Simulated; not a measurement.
# The self-interstitial Br_i (4-fold void) in BaBr2 (Pnma) at charge +1, part 2 of 2

How does the lattice of BaBr2 (Pnma) respond to Br_i (4-fold void) at charge +1, and which states lie at the filling edge? The model is a cell of 72 host atoms with 1 Br put in.

Plane-wave PAW DFT, PBEsol and r2SCAN; relaxation and single points of a defect supercell at fixed charge in a uniform background.

So far: Starting point; Relaxation, PBEsol.

### 2. Relaxation, PBEsol (continued)

Level of this step: plane-wave PAW DFT, PBEsol; relaxation of all atoms of a defect supercell at fixed charge in a uniform background; PAW set soft_1.

Step by step (22 of 31):

```
step  energy less that of the first step (eV)  largest force component (eV/Å)
   1                                   0.0000                          8.3424
   2                                  -1.8719                          3.1391
   4                                  -3.7390                          0.5743
   5                                  -4.0012                          0.3265
   7                                  -4.1474                          0.1414
   8                                  -4.1245                          0.3800
  10                                  -4.1730                          0.0795
  11                                  -4.1711                          0.1541
  12                                  -4.1770                          0.0180
  14                                  -4.1788                          0.0318
  15                                  -4.1799                          0.0174
  17                                  -4.1828                          0.0518
  18                                  -4.1923                          0.1472
  20                                  -4.2458                          0.2063
  21                                  -4.3212                          0.3444
  22                                  -4.4125                          0.1968
  24                                  -4.5749                          0.1416
  25                                  -4.6362                          0.2530
  27                                  -4.7454                          0.0420
  28                                  -4.7404                          0.0785
  30                                  -4.7482                          0.0217
  31                                  -4.7486                          0.0181
```

Relaxation steps 8, 11, 28 were tried and not accepted.

The atoms that moved most (Å, from the sites as typed, ahead of the random displacement, the mean shift of all atoms taken out):

| atom | dx | dy | dz | length |
| --- | --- | --- | --- | --- |
| Br73 | -0.809 | 1.746 | 1.205 | 2.271 |
| Br17 | 0.812 | 0.953 | -0.327 | 1.294 |
| Ba13 | 0.247 | -0.043 | -0.339 | 0.422 |
| Ba38 | -0.251 | -0.320 | -0.090 | 0.417 |
| Br46 | -0.124 | -0.208 | -0.081 | 0.255 |
| Ba16 | 0.191 | 0.122 | 0.105 | 0.250 |
| Br21 | 0.122 | 0.149 | -0.156 | 0.248 |
| Br47 | -0.163 | -0.166 | 0.041 | 0.237 |

The largest force component ends at 0.0181 eV/Å, within the tolerance of 0.02 eV/Å. The energy fell by 4.75 eV, counted from the randomly displaced start.

Neighbours of Br73 at the end:

```csv
atom,distance (Å)
Br17,2.434
Br47,2.806
Ba38,3.158
Ba4,3.361
Br24,3.419
Br59,3.607
Br55,3.719
Ba50,3.906
```

Among the atoms that came to bonding distance: Br47–Br73 2.81 Å (from 3.38); Br17–Br21 2.71 Å (from 3.76).

### 3. Single point

The relaxed structure is kept and the sampling changed to a 2×2×2 shifted mesh. This run also reports how far each state near the gap is spread.

The sampling is now a 2×2×2 shifted mesh.

Contents of qp1.point/input.yaml:

```yaml
crystal:
  checkpoint: "../qp1.relax.run"
  host: checkpoint
total_charge: 1
basis:
  ecutwfc: 420
  xc_grid: 2
hamiltonian:
  xc: pbesol
  pseudopotentials: { kind: paw, paw: { folder: soft_1 }, xc_functional: pbe }
kpoints:
  mp_grid: { grid: [2, 2, 2], shift: [0.5, 0.5, 0.5] }
scf:
  occupations: { method: fermi_dirac, width: 0.01 }
  max_iter: 100
output:
  forces: true
  eigenvalues: true
  charged_corrections:
    epsilon: [3.83, 3.85, 3.88]
    static_epsilon: [11.3, 10.17, 11.19]
    defect_position: [0.029095, 0.25, 0.128461]
  eigenstates: { localisation: true }
  populations: true
  band_densities: [{ bands: [v1, v1] }, { bands: [c1, c1] }]
  write_density: true
  write_potential: true
  volumetric_format: npy
  elf: true
checkpoint:
  read: "../qp1.relax.run"
  write: "../qp1.point.run"
  compress: false
  write_wavefunctions: false
  write_every: 100000
```

Launch:

```console
$ dft run input.yaml --threads 4 --pin off --max-ram 15073MiB --backend cpu --events-out ev --progress --plain --runs-dir out
```

Numbers of over 12 decimals in the logs are rounded to 6 here.

The program printed:

```text
[...]
crystal.checkpoint: the structure is that of <dir>, a `relax` run, at its step 31: its result, under pbesol at a charge of 1 e; 73 atoms read, 0 with a starting moment; crystal.structure_sha256 for this input is
[...]
Crystal: 73 atoms, lattice volume = 2357.899 Å³
Basis set: ecut = 420 eV, 46151 PW (Γ), exchange–correlation on 240×200×144 points (8 copies of the dense FFT grid, shifted against one another)
Bands: 364, of which v1, the nominal top of the filled ones, is band 291 counted from 1 (290 counted from 0)
Symmetry: 1 space group operations
[...]
k-points: 4 of 8 (time reversal used)
[...]
iter 1 solved again at ethr=1.88e-7 eV; its pass at ethr=3.10e-3 eV (dr2=1.09e-3 eV) is discarded
[...]
SCF iter   6: F=-274960.466363 eV  HF=-274960.466363 eV  |F-HF|=0.00e0  |Δ(HF+E_count)|=  5.82e-11  Δρ=1.26e-8  dr2=5.22e-12  ethr=1.00e-12  ⟨swp⟩=15.0  Hψ=8455  notcnv=0
SCF 1 converged in 6 iterations: F = -274960.466363 eV  dr2 = 5.22e-12
[...]
SCF converged after 6 iterations
Free energy (F): -274960.466363 eV
[...]
Internal energy: -274960.466363 eV  (E = F + TS)
E sigma→0 (E₀):  -274960.466363 eV
Fermi energy:    5.552965 eV
[...]
--- Forces (eV/Å), atoms counted from 1 ---
  atom   1  Ba    -0.00071269    -0.00428451    -0.00443318
  atom   2  Ba     0.00239053    -0.00104982     0.00431748
  [... 1 atom left out ...]
  atom   4  Ba     0.00434611    -0.00639856     0.00135113
  atom   5  Br    -0.00007430    -0.00064878     0.00057159
  [... 3 atoms left out ...]
  atom   9  Br    -0.00112455     0.00212226     0.00052003
  [... 3 atoms left out ...]
  atom  13  Ba     0.00188153    -0.00203397    -0.00427252
  [... 3 atoms left out ...]
  atom  17  Br     0.00813566     0.01694723    -0.00323440
  [... 20 atoms left out ...]
  atom  38  Ba    -0.01018838    -0.01305878    -0.00749499
  [... 3 atoms left out ...]
  atom  42  Br     0.00215907     0.00334333    -0.00024789
  [... 4 atoms left out ...]
  atom  47  Br    -0.00691042    -0.00387028     0.00598401
  [... 25 atoms left out ...]
  atom  73  Br    -0.00954941    -0.01294335     0.00265096
  max |Σ_I F_I| component: 5.28e-7 eV/Å
[...]
F Makov-Payne    = n/a  (the rows are of the electrons' constant alone; dft place-levels tells what screens the charge)
[...]
--- Band table (eV) ---
[...]
[... further k-points left out ...]
--- Löwdin populations: 73 sites ---
  site symbol       q [e]
     0     Ba      8.3828
     1     Ba      8.3829
  [... 1 atom left out ...]
     3     Ba      8.3816
     4     Br      7.6782
  [... 3 atoms left out ...]
     8     Br      7.6777
  [... 3 atoms left out ...]
    12     Ba      8.3809
  [... 3 atoms left out ...]
    16     Br      7.1023
  [... 20 atoms left out ...]
    37     Ba      8.3827
  [... 3 atoms left out ...]
    41     Br      7.6827
  [... 4 atoms left out ...]
    46     Br      7.5351
  [... 25 atoms left out ...]
    72     Br      7.1422
  spilling = 0.010651 (of n_electrons = 582.000000)
--- Band densities, each state counted as filled ---
  window                                       electrons  max residual (eV)  cut levels
  bands: [v1, v1]                               2.000000             2.1e-9           0
  bands: [c1, c1]                               2.000000             3.0e-6           0
```

The job ended after 8.5 min (4 threads of Arm Neoverse V1, shared host; peak memory 12 GiB; 33 min of CPU time).

Reading the cycles: dr2 is the Hartree energy of the density residual (eV), the measure of convergence; HF is the Harris–Foulkes estimate of the energy, which meets the free energy F at convergence.

Under PBEsol at a 2×2×2 shifted mesh the largest force component on this structure is 0.02 eV/Å.

From eigenstates.tsv, first k-point; energies on the run's zero. The participation number counts the atoms that a state is spread over, of 73; bands count from 0.

| spin | band | energy (eV) | occupation | participation | largest share on | share |
| --- | --- | --- | --- | --- | --- | --- |
| both | 285 | 4.418 | 2.00 | 39.6 | Br56 | 0.05 |
| both | 286 | 4.445 | 2.00 | 33.1 | Br48 | 0.07 |
| both | 287 | 4.456 | 2.00 | 33.7 | Br72 | 0.08 |
| both | 288 | 4.473 | 2.00 | 40.3 | Br69 | 0.05 |
| both | 289 | 4.503 | 2.00 | 28.5 | Br72 | 0.08 |
| both | 290 | 4.510 | 2.00 | 34.9 | Br58 | 0.07 |
| both | 291 | 6.578 | 0.00 | 4.1 | Br17 | 0.33 |
| both | 292 | 8.918 | 0.00 | 57.4 | Ba13 | 0.04 |
| both | 293 | 9.175 | 0.00 | 55.2 | Ba13 | 0.04 |
| both | 294 | 9.270 | 0.00 | 47.9 | Ba13 | 0.06 |
| both | 295 | 9.325 | 0.00 | 56.3 | Ba25 | 0.04 |

Under PBEsol at the first k-point of a 2×2×2 shifted mesh, the highest filled state is spread over 35 of 73 atoms, and the lowest empty one, 2.07 eV above it, is spread over 4 of 73 atoms.

Valence electrons by atom (Löwdin), nearest atoms first, with the excess over far atoms of the same element, which can also hold differences between inequivalent host sites (the log counts sites from 0):

```csv
atom,distance from the centre (Å),electrons,excess
Br73,2.27,7.142,-0.532
Br9,2.44,7.678,0.004
Br5,2.53,7.678,0.004
Ba38,2.77,8.383,-0.001
Br42,2.97,7.683,0.009
Ba4,3.02,8.382,-0.002
Br17,3.46,7.102,-0.572
Br47,3.51,7.535,-0.139
```

Smooth density of the highest filled band in the ac plane at fractional y = 0.250, through the centre, with atoms of Ba and Br within 0.45 Å of it.

Ten even steps from '0' (-1.12 × 1e-3 Å⁻³) to '9' (9.76 × 1e-3 Å⁻³), each cell a mean:
```
11111232111111111111111111111122111111111122
22111111111111111112211111111111111111112344
45311111111111111124422321111111111111113684
59521111111111111135504631111111111111113870
89521111111111111124305631111112111111113652
65311111122221111112224421111134332111112334
22111111232342111111112211111256334311111122
11111112440253111111111111111265036421111111
11111112442232111111111111111244256311111111
11111111232221111111111111111123343211111111
11111111111111111111111111111111221111111111
11111111111111111112321111111111111111332222
11111111111111112312542111111111111112562353
21111111111111113511552111111111111113672584
21111111111111113431332111111111111112454563
11111111111111112221111111111111111111222322
11111111111111111111111111111111111111111111
11111111111111111111111111111111111111111111
11111111111111111111111111111111111111111111
11111111221111111111111111122111111111111111
11111232353211111111111111245222211111111111
11112572265211111111111111367136421111111111
11112694044211111111111111254058521111111111
11112475222111111111111111122145311111111111
```
Columns run along a (16.3 Å), rows up along c (9.8 Å). Atoms in or near the plane, at fractional coordinates: Ba at (0.38, 0.12), Ba at (0.13, 0.39), Br at (0.48, 0.83), Br at (0.24, 0.67), Br at (0.17, 0.07), Br at (0.43, 0.43), Ba at (0.86, 0.11), Ba at (0.63, 0.39), Br at (0.99, 0.83), Br at (0.74, 0.68), Br at (0.67, 0.07), Br at (0.92, 0.43).

Smooth density of the lowest empty band in the ac plane at fractional y = 0.250, through the centre, with atoms of Ba and Br within 0.45 Å of it.

Ten even steps from '0' (0.000 Å⁻³) to '9' (0.081 Å⁻³), each cell a mean:
```
00000000000000000000000000000000000000000000
00000000000000000000000000000000000000000000
00000000000000000000000000000000000000000000
00000000000000000000000000000000000000000000
00000000000000000000000000000000000000000000
00000000000000000000000000000000000000000000
00000000000000000000000000000000000000000000
00000000000000000000000000000000000000000000
00000000000000000000000000000000000000000000
00000000000000000000000000000000000000000000
00000000000000000000000000000000000000011000
00000000000000000000000000000000000000111000
00000000000000000000000000000000000000000010
00000000000000000000000000000000000000001552
00000000000000000000000000000000000000148951
00000000000000000000000000000000000000024310
00000000000000000000000000000000000000000000
00000000000000000000000000000000000000000000
00000000000000000000000000000000000000000000
00000000000000000000000000000000000000000000
00000000000000000000000000000000000000000000
00000000000000000000000000000000000000000000
00000000000000000000000000000000000000000000
00000000000000000000000000000000000000000000
```
Columns run along a (16.3 Å), rows up along c (9.8 Å). Atoms in or near the plane, at fractional coordinates: Ba at (0.38, 0.12), Ba at (0.13, 0.39), Br at (0.48, 0.83), Br at (0.24, 0.67), Br at (0.17, 0.07), Br at (0.43, 0.43), Ba at (0.86, 0.11), Ba at (0.63, 0.39), Br at (0.99, 0.83), Br at (0.74, 0.68), Br at (0.67, 0.07), Br at (0.92, 0.43).

Electrostatic potential energy in the ac plane at fractional y = 0.250, through the centre, with atoms of Ba and Br within 0.45 Å of it. With pseudopotentials it is smooth inside the atoms' cores, unlike the true potential.

Values in eV, 13 rows by 16 columns, each cell a mean:
```
  7  10   6   7  10   7   7   6   8  10   5   8   9   6   7   5
-21   9  10  10  11  10   8 -32 -17  10  10  11  11  10   8 -34
-22   9  10   7   8  11   8 -39 -23  10  10   6   8  11   8 -35
  7  11   8 -28 -17  10  10   2   5  11   9 -31 -19  10  10   4
 11  11   8 -39 -26   9  10  10  11  11   8 -37 -24   9  10  11
 10   8   7   0   4  10   8   9  10   8   7   2   5  10   7   9
  8  -3  -9   6  10   9 -19 -16   8  -5 -10   6  10   8 -27 -10
  6 -30 -46   0  10   9 -37 -33   5 -34 -45   1  10   6 -44 -21
  6 -24 -38   1   9   9  -3  -1   6 -25 -36   3   9   9  -3   3
  8   2  -1   7   9   4   3   8   8   2   0   7   8   5   5   8
 10   9   2   5   6 -21 -29   4  10   9   2   6   5 -21 -13   7
 10   8 -35 -24   5 -36 -47   1  10   7 -39 -19   1 -44 -32   6
 11   9 -32 -21   7 -10 -16   6  10   7 -36 -17   5 -18 -11   8
```
Columns run along a (16.3 Å; values clipped at the 3rd and 97th percentile), rows up along c (9.8 Å). Atoms in or near the plane, at fractional coordinates: Ba at (0.38, 0.12), Ba at (0.13, 0.39), Br at (0.48, 0.83), Br at (0.24, 0.67), Br at (0.17, 0.07), Br at (0.43, 0.43), Ba at (0.86, 0.11), Ba at (0.63, 0.39), Br at (0.99, 0.83), Br at (0.74, 0.68), Br at (0.67, 0.07), Br at (0.92, 0.43).

### 4. Single point, r2SCAN

r2SCAN on the same structure is run to see how far the result rests on the functional, though not on the errors that semilocal functionals share; the sampling changes too, to one point at (¼, ¼, ¼), so differences hold both changes. This run also reports how far each state near the gap is spread.

The sampling is now one point at (¼, ¼, ¼).

Contents of qp1.r2scan/input.yaml:

```yaml
crystal:
  checkpoint: "../qp1.relax.run"
  host: checkpoint
total_charge: 1
basis:
  ecutwfc: 500
  xc_grid: 2
hamiltonian:
  xc: r2scan
  pseudopotentials: { kind: paw, paw: { folder: soft_1 } }
kpoints:
  mp_grid: { grid: [1, 1, 1], shift: [0.25, 0.25, 0.25] }
scf:
  occupations: { method: fermi_dirac, width: 0.01 }
  max_iter: 100
output:
  forces: true
  eigenvalues: true
  charged_corrections:
    epsilon: [3.83, 3.85, 3.88]
    static_epsilon: [11.3, 10.17, 11.19]
    defect_position: [0.029095, 0.25, 0.128461]
  eigenstates: { localisation: true }
  populations: true
  band_densities: [{ bands: [v1, v1] }, { bands: [c1, c1] }]
  write_density: true
  write_potential: true
  volumetric_format: npy
checkpoint:
  write: "../qp1.r2scan.run"
  compress: false
  write_wavefunctions: false
  write_every: 100000
```

The program printed:

```text
[...]
Crystal: 73 atoms, lattice volume = 2357.899 Å³
Basis set: ecut = 500 eV, 59797 PW (Γ), exchange–correlation on 240×216×144 points (8 copies of the dense FFT grid, shifted against one another)
Bands: 364, of which v1, the nominal top of the filled ones, is band 291 counted from 1 (290 counted from 0)
Symmetry: 1 space group operations
[...]
k-points: 1
[...]
SCF iter   1: F=—  HF=-280211.962911 eV  |F-HF|=—  |Δ(HF+E_count)|=         —  Δρ=3.11e-2  dr2=6.80e1  dr2_τ=4.55e-1  ethr=3.10e-3  ⟨swp⟩=8.0  Hψ=1679  notcnv=0  defer=41
[...]
SCF iter  10: F=-280187.438844 eV  HF=-280187.438844 eV  |F-HF|=2.50e-9  |Δ(HF+E_count)|=   7.75e-8  Δρ=4.02e-7  dr2=4.71e-9  dr2_τ=2.79e-10  ethr=1.72e-11  ⟨swp⟩=20.0  Hψ=3539  notcnv=0
SCF 1 converged in 10 iterations: F = -280187.438844 eV  dr2 = 4.71e-9
[...]
SCF converged after 10 iterations
[...]
atom  47  Br    -0.03447263    -0.07359591     0.07565726
  [... 25 atoms left out ...]
  atom  73  Br     0.05925746     0.13221584    -0.14702803
  max |Σ_I F_I| component: 2.21e-3 eV/Å
[...]
--- Band table (eV) ---
[...]
--- Löwdin populations: 73 sites ---
  site symbol       q [e]
     0     Ba      8.3590
     1     Ba      8.3589
  [... 1 atom left out ...]
     3     Ba      8.3584
     4     Br      7.7114
  [... 3 atoms left out ...]
     8     Br      7.7102
  [... 3 atoms left out ...]
    12     Ba      8.3583
  [... 3 atoms left out ...]
    16     Br      7.1058
  [... 20 atoms left out ...]
    37     Ba      8.3600
  [... 3 atoms left out ...]
    41     Br      7.7157
  [... 4 atoms left out ...]
    46     Br      7.5678
  [... 25 atoms left out ...]
    72     Br      7.1482
  spilling = 0.008953 (of n_electrons = 582.000000)
--- Band densities, each state counted as filled ---
  window                                       electrons  max residual (eV)  cut levels
  bands: [v1, v1]                               2.000000             3.4e-9           0
  bands: [c1, c1]                               2.000000             2.8e-4           0
[key lines of the parts left out:]
Free energy (F): -280187.438844 eV
Fermi energy:    5.444927 eV
```

The job ended after 2.4 min (4 threads; peak memory 5.6 GiB).

Under r2SCAN at one point at (¼, ¼, ¼) the largest force component on this structure is 0.15 eV/Å, so it isn't at rest in these settings.

Under r2SCAN at one point at (¼, ¼, ¼), the highest filled state is spread over 30 of 73 atoms, and the lowest empty one, 2.31 eV above it, is spread over 4 of 73 atoms.

Smooth density of the highest filled band in the ac plane at fractional y = 0.250, through the centre, with atoms of Ba and Br within 0.45 Å of it.

Values in units of 1e-2 Å⁻³, 13 rows by 16 columns, each cell a mean:
```
0.1 0.0 0.0 0.0 0.0 0.0 0.0 0.1 0.0 0.0 0.0 0.1 0.0 0.0 0.1 0.5
0.2 0.1 0.0 0.0 0.0 0.0 0.1 0.3 0.1 0.0 0.0 0.0 0.0 0.0 0.2 1.0
1.0 0.1 0.0 0.1 0.0 0.0 0.0 0.1 0.3 0.0 0.1 0.3 0.1 0.0 0.1 0.2
0.4 0.0 0.0 0.3 0.1 0.0 0.0 0.0 0.1 0.0 0.2 0.9 0.2 0.0 0.0 0.2
0.0 0.0 0.0 0.1 0.2 0.0 0.0 0.0 0.0 0.0 0.1 0.2 0.8 0.1 0.0 0.0
0.0 0.0 0.0 0.1 0.1 0.0 0.0 0.0 0.0 0.0 0.0 0.1 0.3 0.0 0.1 0.0
0.0 0.0 0.0 0.0 0.0 0.0 0.1 0.0 0.0 0.0 0.0 0.0 0.0 0.2 0.6 0.2
0.1 0.0 0.0 0.0 0.0 0.0 0.0 0.1 0.0 0.0 0.0 0.0 0.0 0.1 0.3 1.2
0.0 0.0 0.0 0.0 0.0 0.0 0.0 0.1 0.0 0.0 0.0 0.0 0.0 0.0 0.2 0.4
0.0 0.0 0.0 0.0 0.0 0.0 0.0 0.0 0.0 0.0 0.0 0.0 0.0 0.0 0.0 0.0
0.0 0.0 0.1 0.0 0.0 0.0 0.0 0.0 0.0 0.1 0.2 0.0 0.0 0.0 0.0 0.0
0.0 0.0 0.1 0.1 0.0 0.0 0.0 0.0 0.0 0.2 0.5 0.4 0.1 0.0 0.0 0.0
0.0 0.0 0.1 0.1 0.0 0.0 0.0 0.0 0.0 0.1 0.2 0.7 0.1 0.0 0.0 0.0
```
Columns run along a (16.3 Å), rows up along c (9.8 Å). Atoms in or near the plane, at fractional coordinates: Ba at (0.38, 0.12), Ba at (0.13, 0.39), Br at (0.48, 0.83), Br at (0.24, 0.67), Br at (0.17, 0.07), Br at (0.43, 0.43), Ba at (0.86, 0.11), Ba at (0.63, 0.39), Br at (0.99, 0.83), Br at (0.74, 0.68), Br at (0.67, 0.07), Br at (0.92, 0.43).

### 5. What came out

| Property | Result |
| --- | --- |
| charge | +1 |
| total moment | none, the run has no spin polarisation |
| energy gained in the first finished relaxation of this state as set up | 4.75 eV, from the start as set up |
| largest displacement from the places given at the start (PBEsol) | 2.27 Å |
| neighbours of Br73 (PBEsol) | Br 2.43, Br 2.81, Ba 3.16, Ba 3.36, Br 3.42, Br 3.61 Å |
| correction by place-levels, image charge and alignment (PBEsol) | 0.23 eV |
| highest filled state at the first k-point (PBEsol, 2×2×2 shifted mesh) | spread over 35 of 73 atoms |
| lowest empty state at the first k-point (PBEsol, 2×2×2 shifted mesh) | 2.07 eV above it, spread over 4 of 73 atoms |
| highest filled state at the first k-point (r2SCAN, one point at (¼, ¼, ¼)) | spread over 30 of 73 atoms |
| lowest empty state at the first k-point (r2SCAN, one point at (¼, ¼, ¼)) | 2.31 eV above it, spread over 4 of 73 atoms |

At charge +1 the cell relaxes by 4.75 eV from its start (a figure that depends in part on that start) in its first finished relaxation; after the last one (PBEsol) atoms stand up to 2.27 Å from the places given at the start; at the first k-point (PBEsol, 2×2×2 shifted mesh) the highest filled state is spread over 35 of 73 atoms and the lowest empty one lies 2.07 eV above it. place-levels (PBEsol) holds charge +1 at 0 μB, and puts (+1/0) at 1.62 eV (no change of the lowest state) above the valence top, with a gap of 4.12 eV. The energy fell by 4.749 eV from the randomly displaced start; against the sites as typed, Br73 ends farthest off, by 2.27 Å, once the mean shift is taken out. Br73 ends 2.27 Å from where it was put, so the defect's name tells the start alone. Against a neutral run at the same places, place-levels reads the difference in charge as narrow (2.24 Å where it is widest against the cell, wide from 2.55 Å); the carrier so read can be that of either run. Limits (PBEsol results): PBEsol makes the gap too small and tends to spread out bound carriers; spin–orbit coupling, which can matter with heavy atoms, is left out.

[Logs are printed without paths, hosts, clocks, repeated set-up lines and the standing remarks that a program may print on its own settings, such as how far it seeks lower states.]

[Hosts, paths, dates, database ids (printed as entryN), source tags and the programs' standing remarks are cut or masked in the printed files.]

[A defect's name tells the site on which it was built; relaxed atoms can leave that site.]

[For some hosts the program warned that the k-mesh of the response run may be too coarse for force constants and the static dielectric constant; such warnings are not shown here.]
